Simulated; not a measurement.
# TlCl (Fm-3m): from the cell to its phonons, part 4 of 4

Wanted: phonon frequencies of TlCl (Fm-3m) and what follows from them.

DFT LDA, scalar-relativistic, plane waves, PAW; PAW set soft_1.

So far, highest frequency on the path or at a solved wavevector (cm⁻¹): step 6 (response at finite wavevector) 167. The relaxed cell has a = 6.197 Å (conventional setting).

## Step 7: The same by displaced supercells

Finite displacements in a 2×2×2 supercell give force constants from forces alone. They are exact at the wavevectors that the supercell holds, where they check the linear-response result.

The input, input.yaml:

```yaml
crystal:
  lattice:
    - [0.0, 3.0983648508, 3.0983648508]
    - [3.0983648508, 0.0, 3.0983648508]
    - [3.0983648508, 3.0983648508, 0.0]
  atoms:
    - { symbol: Tl, position: [0.0, 0.0, 0.0] }
    - { symbol: Cl, position: [0.5, 0.5, 0.5] }
kpoints:
  mp_grid: { grid: [8, 8, 8] }
hamiltonian:
  xc: lda
  pseudopotentials: { kind: paw, paw: { folder: soft_1 }, xc_functional: pbe }
scf:
  occupations: { method: fixed }
output:
  eigenvalues: true
phonons:
  method: fd
  supercell: [2, 2, 2]
  temperatures: { t_max: 1000, t_step: 50 }
  qpath:
    path:
      - [[0.0, 0.0, 0.0], [0.5, 0.0, 0.5], [0.625, 0.25, 0.625]]
      - [[0.375, 0.375, 0.75], [0.0, 0.0, 0.0], [0.5, 0.5, 0.5], [0.5, 0.25, 0.75], [0.5, 0.0, 0.5]]
    npoints: 10
  non_analytic_term:
    high_frequency_dielectric_tensor: [[5.1566, 0.0, 0.0], [0.0, 5.1566, 0.0], [0.0, 0.0, 5.1566]]
    born_effective_charges:
      - { species: Tl, tensor: [[1.9265, 0.0, 0.0], [0.0, 1.9265, 0.0], [0.0, 0.0, 1.9265]] }
      - { species: Cl, tensor: [[-1.9265, 0.0, 0.0], [0.0, -1.9265, 0.0], [0.0, 0.0, -1.9265]] }
    source: "zone-centre run at this cell"
```

The run is started by

```sh
dft run input.yaml --threads 4 --pin off --max-ram 10240MiB --backend cpu --events-out ev --progress --plain --runs-dir out
```

Numbers of over 12 decimals in the logs are rounded to 6 here.

The log of the run:

```text
[...]
Crystal: 16 atoms, lattice volume = 475.902 Å³
Basis set: ecut = 420 eV, 9377 PW (Γ)
Bands: 96, of which v1, the nominal top of the filled ones, is band 80 counted from 1 (79 counted from 0)
Symmetry: 384 space group operations
k-points: 8 of 64
[...]
SCF iter   1: F=—  HF=-97552.110926 eV  |F-HF|=—  |Δ(HF+E_count)|=         —  Δρ=1.65e-8  dr2=5.01e-13  ethr=1.00e-12  ⟨swp⟩=3.0  Hψ=1948  notcnv=0
[...]
SCF iter   2: F=-97552.110926 eV  HF=-97552.110926 eV  |F-HF|=0.00e0  |Δ(HF+E_count)|=  2.91e-11  Δρ=9.13e-9  dr2=1.54e-13  ethr=1.00e-12  ⟨swp⟩=2.9  Hψ=1549  notcnv=0
SCF 1 converged in 2 iterations: F = -97552.110926 eV  dr2 = 1.54e-13
[...]
Symmetry: 8 space group operations
k-points: 13 of 64 (time reversal used)
[...]
SCF iter   7: F=-97552.110921 eV  HF=-97552.110921 eV  |F-HF|=0.00e0  |Δ(HF+E_count)|=    0.00e0  Δρ=1.45e-8  dr2=1.51e-12  ethr=1.00e-12  ⟨swp⟩=6.0  Hψ=5665  notcnv=0
SCF 2 converged in 7 iterations: F = -97552.110921 eV  dr2 = 1.51e-12
[...]
SCF iter   7: F=-97552.110921 eV  HF=-97552.110921 eV  |F-HF|=2.91e-11  |Δ(HF+E_count)|=  1.46e-11  Δρ=1.40e-8  dr2=1.28e-12  ethr=1.00e-12  ⟨swp⟩=6.1  Hψ=5375  notcnv=0
SCF 3 converged in 7 iterations: F = -97552.110921 eV  dr2 = 1.28e-12
[...]
SCF converged after 2 iterations
Free energy (F): -97552.110926 eV
[...]
Internal energy: -97552.110926 eV  (E = F + TS)
E sigma→0 (E₀):  -97552.110926 eV
Fermi energy:    5.002451 eV
[...]
--- Band table (eV; the first three rows and the last of 8) ---
  k-point 0: bands = [... 76 lower, 5.0025, 5.0025, 5.0025, 5.0025, 6.7360, 6.7360, 6.7360, 6.7360, ... 12 higher]
  k-point 1: bands = [... 76 lower, 4.5447, 4.5547, 4.5547, 4.5547, 7.2548, 7.2548, 7.2548, 7.3928, ... 12 higher]
  k-point 2: bands = [... 76 lower, 3.5909, 3.5909, 3.7424, 3.7424, 8.4210, 8.4210, 8.4210, 8.4210, ... 12 higher]
  k-point 7: bands = [... 76 lower, 3.9830, 3.9830, 3.9830, 3.9830, 8.2847, 8.2847, 8.2847, 8.2847, ... 12 higher]
--- Phonons: 2 displaced members + reference (amplitude 0.0025 Å, Σ member SCF iterations 14) ---
  symmetry images taken by strict's conditions (phonons.symmetry_images: auto; settled by no image being taken that strict refuses); asymmetry of the core-correction force 2.4e-14 eV/Å at the most on a site, 2.4e-13 eV/Å summed over every site of the supercell
  ASR residual: 1.713e-4 → 0.000e0 eV/Å²; symmetrization residual: 1.051e-4 eV/Å²
  largest component of a force at the reference: 1.5e-28 eV/Å
  ASR residual per site (eV/Å²): 1.71e-4 1.57e-5
  Γ frequencies (cm⁻¹): 0.00 0.00 0.00 89.51 89.51 89.51
[...]
```

Elapsed: 17 s, on 4 threads of Intel Xeon Platinum 8488C (Sapphire Rapids), shared host; peak memory 1.4 GiB.

Numbers from this step:

| Property | Result |
| --- | --- |
| atoms in the supercell | 16 |
| sum-rule residual before enforcement | 1.71e-4 eV/Å² |
| lowest frequency on the path | -13.56 cm⁻¹ |
| highest frequency on the path or at a solved wavevector | 166.5 cm⁻¹ |

Interpolated from a 2×2×2 supercell, rough between the solved points, with the LO-TO term (at Γ the limit along the path; where Γ stands inside the path, tables give the limit on arrival). The phonon branches at the labelled points (cm⁻¹):

```
    point  branch 1  branch 2  branch 3  branch 4  branch 5  branch 6
        Γ         0         0         0        90        90       166
  halfway        29        29        52       107       107       136
        X       -14        12        12        70        82        82
  halfway        20        21        30        76        85        89
        U        29        35        48        92        95       107
jump to K        29        35        48        92        95       107
  halfway        34        34        55       107       118       156
        Γ         0         0         0        90        90       166
  halfway        32        32        50       109       109       165
        L        38        38        71       128       128       164
  halfway        36        40        62       112       112       137
        W        33        33        45        95        95       102
  halfway        25        27        36        80        90        92
        X       -14        12        12        70        82        82
```

The phonon branches as a text plot (rows in cm⁻¹):

```
    163 |***                     *******************
    155 |   *                   *                   *
    148 |    **                *                     *
    140 |                    **                       *
    133 |      *            *
    125 |                                      ******  *
    118 |       *          * ****            **      *  *
    110 |      *          * ******          *         **
    103 |   *** *        * **    ***       *           *****
     95 |  *     *      ***       ****   **              *****
     88 |**       **   ***           ****                   ***
     80 |         ***** *                                     ***
     73 |           ****                        ****           **
     65 |                                     **    ***
     58 |       **         ******            *         *
     50 |      *  **      *      *          *           **
     43 |    **          *  *              *        ****  ****
     35 |   *           ************      * *****************
     28 |  * *****  *  ****      ****      *                ***
     20 |  **     **  **            *    **                   **
     13 | *         ***              *  *                      **
      5 |                               *                      *
     -2 |*                            **
    -10 |            **                                         *
         Γ           X  U|K            Γ         L        W     X
```

The phonon density of states has structure finer than the step of the table below, so its rows give means over 10 cm⁻¹, whole bins alone (the curve runs from -13 to 167 cm⁻¹). Peaks (cm⁻¹: height): 35.0: 0.238, 55.0: 0.0614, 105.0: 0.0944.

Tetrahedra on a 18×18×18 mesh, mean over bins of 2 cm-1. Interpolated from a 2×2×2 supercell, rough between the solved points. Table of phonon density of states by wavenumber; means over each step:

```
wavenumber (cm⁻¹)  phonon density of states (1/cm⁻¹/cell)
                0                                  8.9e-5
               10                                 0.00145
               20                                  0.0128
               30                                  0.0975
               40                                   0.103
               50                                  0.0324
               60                                  0.0447
               70                                 0.00923
               80                                 0.00710
               90                                  0.0272
              100                                  0.0648
              110                                  0.0799
              120                                  0.0513
              130                                  0.0162
              140                                  0.0144
              150                                  0.0167
              160                                  0.0198
```

At Γ the two methods differ by at most 0.0 cm⁻¹.

## Step 8: Outcome

```yaml
space_group_after_relaxation_within_0p01_a: Fm-3m
volume_per_atom: 29.7 Å³
gap_on_the_k_mesh: 1.73 eV
highest_optical_mode_at_the_zone_centre_no_lo_to_term: 89.5 cm⁻¹
top_of_the_zone_centre_spectrum_with_the_field: 166 cm⁻¹
lowest_optical_zone_centre_mode: 89.5 cm⁻¹
mean_high_frequency_dielectric_constant: 5.16
mean_static_dielectric_constant: 17.8
largest_born_charge_third_of_the_trace: 1.93 e
lowest_mode_on_the_q_mesh_acoustic_modes_at_gamma_apart: -13.5 cm⁻¹
highest_frequency_on_the_path_or_at_a_solved_wavevector: 167 cm⁻¹
imaginary_modes_on_the_4x4x4_q_mesh: yes
```

Modes are clearly imaginary (beyond 10i cm⁻¹) at 1 of the 8 irreducible wavevectors, most at q = (0, -0.5, -0.5) (13.5i cm⁻¹), so this structure is not a minimum of the energy. Without the field, the optical modes at Γ form one degenerate level at 90 cm⁻¹. The highest mode in this list at Γ, 89.5 cm⁻¹, is mostly motion of Cl (85 % of the kinetic energy). With the macroscopic field of the longitudinal modes the top of the zone-centre spectrum lies at 166 cm⁻¹, against 90 cm⁻¹ without it. Lattice motion raises the mean dielectric constant from 5.157 to 17.84. The strongest infrared line is at 90 cm⁻¹. Finite displacements and linear response differ by 0.0 cm⁻¹ in the highest zone-centre mode. Spin-orbit coupling is left out, which can matter for the heavy elements here. The PAW files were made for PBE and serve the other functionals too. These are harmonic frequencies at zero temperature: anharmonic shifts, linewidths and thermal expansion are left out.

[Logs are printed without paths, hosts, clocks, repeated set-up lines and the standing remarks that a program may print on its own settings, such as how far it seeks lower states.]

[Hosts, paths, dates, database ids (printed as entryN), source tags and the programs' standing remarks are cut or masked in the printed files.]
